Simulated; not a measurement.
# CaHBr (layers cut from the bulk crystal): the gap up the ladder of methods, part 2 of 2

Aim: the gap of CaHBr (layers cut from the bulk crystal) at several levels of theory on one structure, with the time that each takes.

Density functionals, hybrids and G0W0, plane waves, PAW. Known limits of the many-body steps: finite bands, screening cutoff and k mesh; no spin-orbit coupling in G0W0; screening cutoff under 40 eV in some runs.

So far. Step 2 (PBEsol on the 6×6×1 mesh): Over mesh and path the gap is 4.062 eV, from k = (0.100, 0.000, 0.000) to k = Γ. The least direct gap found is 4.077 eV, at k = Γ. On the 6×6×1 mesh alone the same run gives 4.077 eV, so that mesh misses an edge of PBEsol: 4.077 − 4.062 = +0.015 eV. Step 3 (PBEsol+SOC on the 6×6×1 mesh): Over mesh and listed points the gap is 4.059 eV, from k = (0.100, 0.000, 0.000) to k = Γ. The least direct gap found is 4.077 eV, at k = Γ.

## 4. HSE06 on the 6×6×1 mesh

HSE06 mixes in a quarter of exact exchange at short range.

This step: DFT, HSE06, plane waves, PAW; PAW set soft_1.

input.yaml

```yaml
crystal:
  lattice:
    - [3.7297244495, 0.0, 0.0]
    - [0.0, 3.7297244495, 0.0]
    - [0.0, 0.0, 33.7]
  atoms:
    - { symbol: Br, position: [0.0, 0.5, 0.4221860455] }
    - { symbol: Ca, position: [0.5, 0.0, 0.4621029006] }
    - { symbol: H, position: [0.5, 0.5, 0.5] }
    - { symbol: H, position: [0.0, 0.0, 0.5] }
    - { symbol: Ca, position: [0.0, 0.5, 0.5378970994] }
    - { symbol: Br, position: [0.5, 0.0, 0.5778139545] }
  periodic: [true, true, false]
kpoints:
  mp_grid: { grid: [6, 6, 1] }
  band_path:
    path:
      - [0.0, 0.0, 0.0]
      - [0.5, 0.0, 0.0]
      - [0.5, 0.5, 0.0]
      - [0.0, 0.5, 0.0]
      - [0.1, 0.0, 0.0]
    npoints: 1
hamiltonian:
  xc: hse06
  pseudopotentials: { kind: paw, paw: { folder: soft_1 } }
scf:
  occupations: { method: fixed }
  n_extra_bands: 6
output:
  eigenvalues: true
```

Command:

```sh
$ dft run input.yaml --threads 2 --pin off --max-ram 92160MiB --backend cuda --events-out ev --progress --plain --runs-dir out --devices 1 --max-vram 13GiB
```

Numbers of over 12 decimals in the logs are rounded to 6 here.

The program printed:

```text
[...]
GPUs: using 1 of 1 available (devices: 1).
[...]
davidson cushion auto → on  (no smearing: the cushion is to keep the highest requested band from converging to the state above it; pin scf.eigensolver.cushion to override)
[...]
GPU FFT provider: cuFFT
GPU libraries: cuBLAS 13.8.2, cuFFT 12.4.0, cuSOLVER 12.3.4
Crystal: 6 atoms, lattice volume = 468.795 Å³
Basis set: ecut = 420 eV, 9161 PW (Γ)
[...]
k-point 0: bands = [... 14 lower, -8.3493, -8.3493, -8.1227, -7.5281, -2.0814, -1.4929, -0.7781, -0.6984, ... 2 higher]
  k-point 1: bands = [... 14 lower, -8.3524, -8.3343, -7.9818, -7.5898, -1.6568, -1.2654, -1.0431, -0.5471, ... 2 higher]
  k-point 2: bands = [... 14 lower, -8.3285, -8.3118, -7.9859, -7.9859, -1.4894, -1.3001, -0.6251, -0.2836, ... 2 higher]
  k-point 9: bands = [... 14 lower, -9.0055, -9.0055, -8.6596, -8.6596, -1.6298, -1.6298, 0.1084, 0.1084, ... 2 higher]
  the weakly bound empty levels are not read free of the cell's end (exact_exchange)
[key lines of the parts left out:]
Free energy (F): -9245.635613 eV
Fermi energy:    -7.528076 eV
```

Run time: 41 s. Hardware: 1 × NVIDIA H100 80GB HBM3 (shared by 6 runs) with 2 threads of AMD EPYC 7R13 (Zen 3), shared host; peak memory 1.5 GiB; 40 s of CPU time.

Numbers from this step:

| Item | Value |
| --- | --- |
| gap | 5.447 eV |
| valence top at | Γ |
| conduction bottom at | Γ |
| least direct gap | 5.447 eV |
| ionisation potential (top face) | 7.528 eV |
| electron affinity (top face) | 2.081 eV |
| exact-exchange fraction | 0.25 |

Over mesh and listed points the gap is 5.447 eV, direct, at k = Γ. HSE06 against PBEsol: 5.447 − 4.062 = +1.385 eV. Mesh, set of files and cutoff are the same, but the valence top lies at another k point, so this need not be the shift of one pair of states.

## 5. G0W0@PBEsol, 6×6×1 mesh, 557 empty bands, screening to 65 eV, PAW set soft_1 files

G0W0 replaces the xc potential by a self-energy built once from the orbitals of the start. Levels are corrected in the window of bands that the input names, at points of the mesh.

This step: G0W0 on PBEsol, plane waves, PAW; PAW set soft_1.

input.yaml

```yaml
crystal:
  lattice:
    - [3.7297244495, 0.0, 0.0]
    - [0.0, 3.7297244495, 0.0]
    - [0.0, 0.0, 33.7]
  atoms:
    - { symbol: Br, position: [0.0, 0.5, 0.4221860455] }
    - { symbol: Ca, position: [0.5, 0.0, 0.4621029006] }
    - { symbol: H, position: [0.5, 0.5, 0.5] }
    - { symbol: H, position: [0.0, 0.0, 0.5] }
    - { symbol: Ca, position: [0.0, 0.5, 0.5378970994] }
    - { symbol: Br, position: [0.5, 0.0, 0.5778139545] }
  periodic: [true, true, false]
kpoints:
  mp_grid: { grid: [6, 6, 1] }
hamiltonian:
  xc: pbesol
  pseudopotentials: { kind: paw, paw: { folder: soft_1 }, xc_functional: pbe }
scf:
  occupations: { method: fixed }
  convergence: { dr2_threshold: 1.0e-10 }
gw:
  n_empty_bands: 557
  ecut_chi: 65.0
  qp_bands: [v2, c2]
  qp_kpoints: band_edges
  screening: { model: contour_deformation }
```

The program printed:

```text
GPUs: using 1 of 1 available (devices: 1).
[...]
GPU FFT provider: cuFFT
GPU libraries: cuBLAS 13.8.2, cuFFT 12.4.0, cuSOLVER 12.3.4
Crystal: 6 atoms, lattice volume = 468.795 Å³
Basis set: ecut = 420 eV, 9161 PW (Γ)
Bands: 24, of which v1, the nominal top of the filled ones, is band 18 counted from 1 (17 counted from 0)
Symmetry: 16 space group operations
[...]
k-points: 10 of 36
[...]
1    20     -1.9246    -7.0463    -4.1110   -13.0053  0.8097    -0.0240    -0.0767  root
[...]
9    17     -7.6923   -15.7049     2.3622   -11.9218  0.7801    -9.1453    -9.1133  root
     9    18     -7.6923   -15.7049     2.3622   -11.9218  0.7801    -9.1453    -9.1133  root
     9    19     -2.1714    -6.4862    -3.7478   -11.6862  0.8196    -0.6915    -0.7192  root
     9    20     -2.1714    -6.4862    -3.7478   -11.6862  0.8196    -0.6915    -0.7192  root
[key lines of the parts left out:]
SCF converged after 11 iterations
Free energy (F): -9099.907098 eV
Fermi energy:    -6.773837 eV
```

Elapsed: 67 s, on 1 × NVIDIA H100 80GB HBM3 (shared by 6 runs) with 2 threads; peak memory 2.6 GiB.

This step gave:

| Property | Result |
| --- | --- |
| bands summed | 575 |
| plane waves in the screening matrix | 609 |
| G0W0 gap over the corrected points | 7.041 eV |
| k of the valence top | 0, 0, 0 |
| k of the conduction bottom | 0, 0, 0 |
| starting gap on the mesh | 4.077 eV |
| Z at the valence top | 0.7931 |
| Z at the conduction bottom | 0.8170 |
| least direct G0W0 gap over the corrected points | 7.041 eV |

Over all 10 irreducible mesh points the G0W0 gap is 7.041 eV, direct, at k = Γ. The PBEsol gap of this run on the mesh is 4.077 eV. The two states that bound the G0W0 gap lie that far apart at the start, so the correction of the gap is 7.041 − 4.077 = +2.964 eV.

## 6. The ladder

Each gap is the least one over the points named; times are wall times on shared hosts, not benchmarks. A G0W0 time includes the run's own self-consistent start. Runs with listed points see these and the mesh alone, so an edge that moves elsewhere is missed. Rows marked * are further runs, not shown as steps, whose inputs differ from the G0W0 step on the same start in the columns given; solver thresholds can differ too.

```csv
level,mesh,"files, cutoff","bands summed, screening",points,gap (eV),valence top,conduction bottom,least direct gap (eV),time
PBEsol,6×6×1,"soft_1 PAW, 420 eV",-,mesh and path,4.062,"(0.100, 0.000, 0.000)",Γ,4.077,7.5 s
PBEsol+SOC,6×6×1,"soft_1 PAW, 420 eV",-,mesh and listed points,4.059,"(0.100, 0.000, 0.000)",Γ,4.077,7.7 s
HSE06,6×6×1,"soft_1 PAW, 420 eV",-,mesh and listed points,5.447,Γ,Γ,5.447,41 s
G0W0@PBEsol*,6×6×1,"soft_1 PAW, 420 eV","247, 36 eV",all 10 irreducible mesh points,6.982,Γ,Γ,6.982,27 s
G0W0@PBEsol,6×6×1,"soft_1 PAW, 420 eV","575, 65 eV",all 10 irreducible mesh points,7.041,Γ,Γ,7.041,67 s
```

## 7. What came out

* PBEsol, over mesh and path: 4.062 eV
* PBEsol+SOC, over mesh and listed points: 4.059 eV
* HSE06, over mesh and listed points: 5.447 eV
* G0W0@PBEsol (575 bands, 6×6×1), over all 10 irreducible mesh points: 7.041 eV
* known limits: finite bands, screening cutoff and k mesh; no spin-orbit coupling in G0W0; screening cutoff under 40 eV in some runs

**Reading.** The rows run from 4.059 eV (PBEsol+SOC) to 7.041 eV (G0W0@PBEsol (575 bands, 6×6×1)). They differ in bands and screening cutoff of G0W0 and the points over which the gap was sought as well as in level, so only pairs that share these are like for like. PBEsol+SOC against PBEsol: 4.059 − 4.062 = −0.003 eV, with the same mesh, set of files (read in its fully relativistic form for the spin-orbit run) and cutoff, and both edges at the same k points. The spin-orbit run sees mesh and listed points alone, so its gap is an upper bound: the coupling can move an edge off these points, and the change over the zone, its sign included where it is small, is not known. G0W0@PBEsol (575 bands, 6×6×1) moves the gap of its own start on the mesh by 7.041 − 4.077 = +2.964 eV, between the same two levels. Over mesh and path, PBEsol puts the valence top at k = (0.100, 0.000, 0.000), where no G0W0 correction was computed. The G0W0 gap over the whole zone is therefore not known from this run; at its settings it can only be equal to or under the 7.041 eV found, and no correction is carried over from another point. For the start itself the gap is 4.062 eV over mesh and path and 4.077 eV on the mesh of the G0W0 run. What spin-orbit coupling does to the G0W0 levels was not computed, so no sum with the G0W0 gap is formed. For G0W0@PBEsol: from 247 bands and 36 eV to 575 bands and 65 eV the gap moves by 7.041 − 6.982 = +0.059 eV; bands and screening cutoff rise together, so their parts are not told apart. Two runs can't test a law of convergence, so the limit is not known. The G0W0 runs are scalar-relativistic. No pair of G0W0 runs that differ in the mesh alone is shown (6×6×1 is a supercell whose nearest images lie 22 Å apart), so the error from the mesh is not known here. G0W0 is shown with one set of atomic data (soft_1 PAW), so the error from the files is not known here. A screening cutoff under 40 eV is crude: G0W0@PBEsol with 247 bands at 36 eV.

[Paths, hosts, dates, memory and timing lines, banners, echoed tables and standing remarks are left out of the program output.]

[Logs are printed without paths, hosts, clocks, repeated set-up lines and the standing remarks that a program may print on its own settings, such as how far it seeks lower states.]

[Runs of the session that timed out or met a known fault of the program may be left out.]

[Cells called generated may have been cut or substituted from an entry of the Crystallography Open Database or the Materials Project.]

[Hosts, paths, dates, database ids (printed as entryN), source tags and the programs' standing remarks are cut or masked in the printed files.]
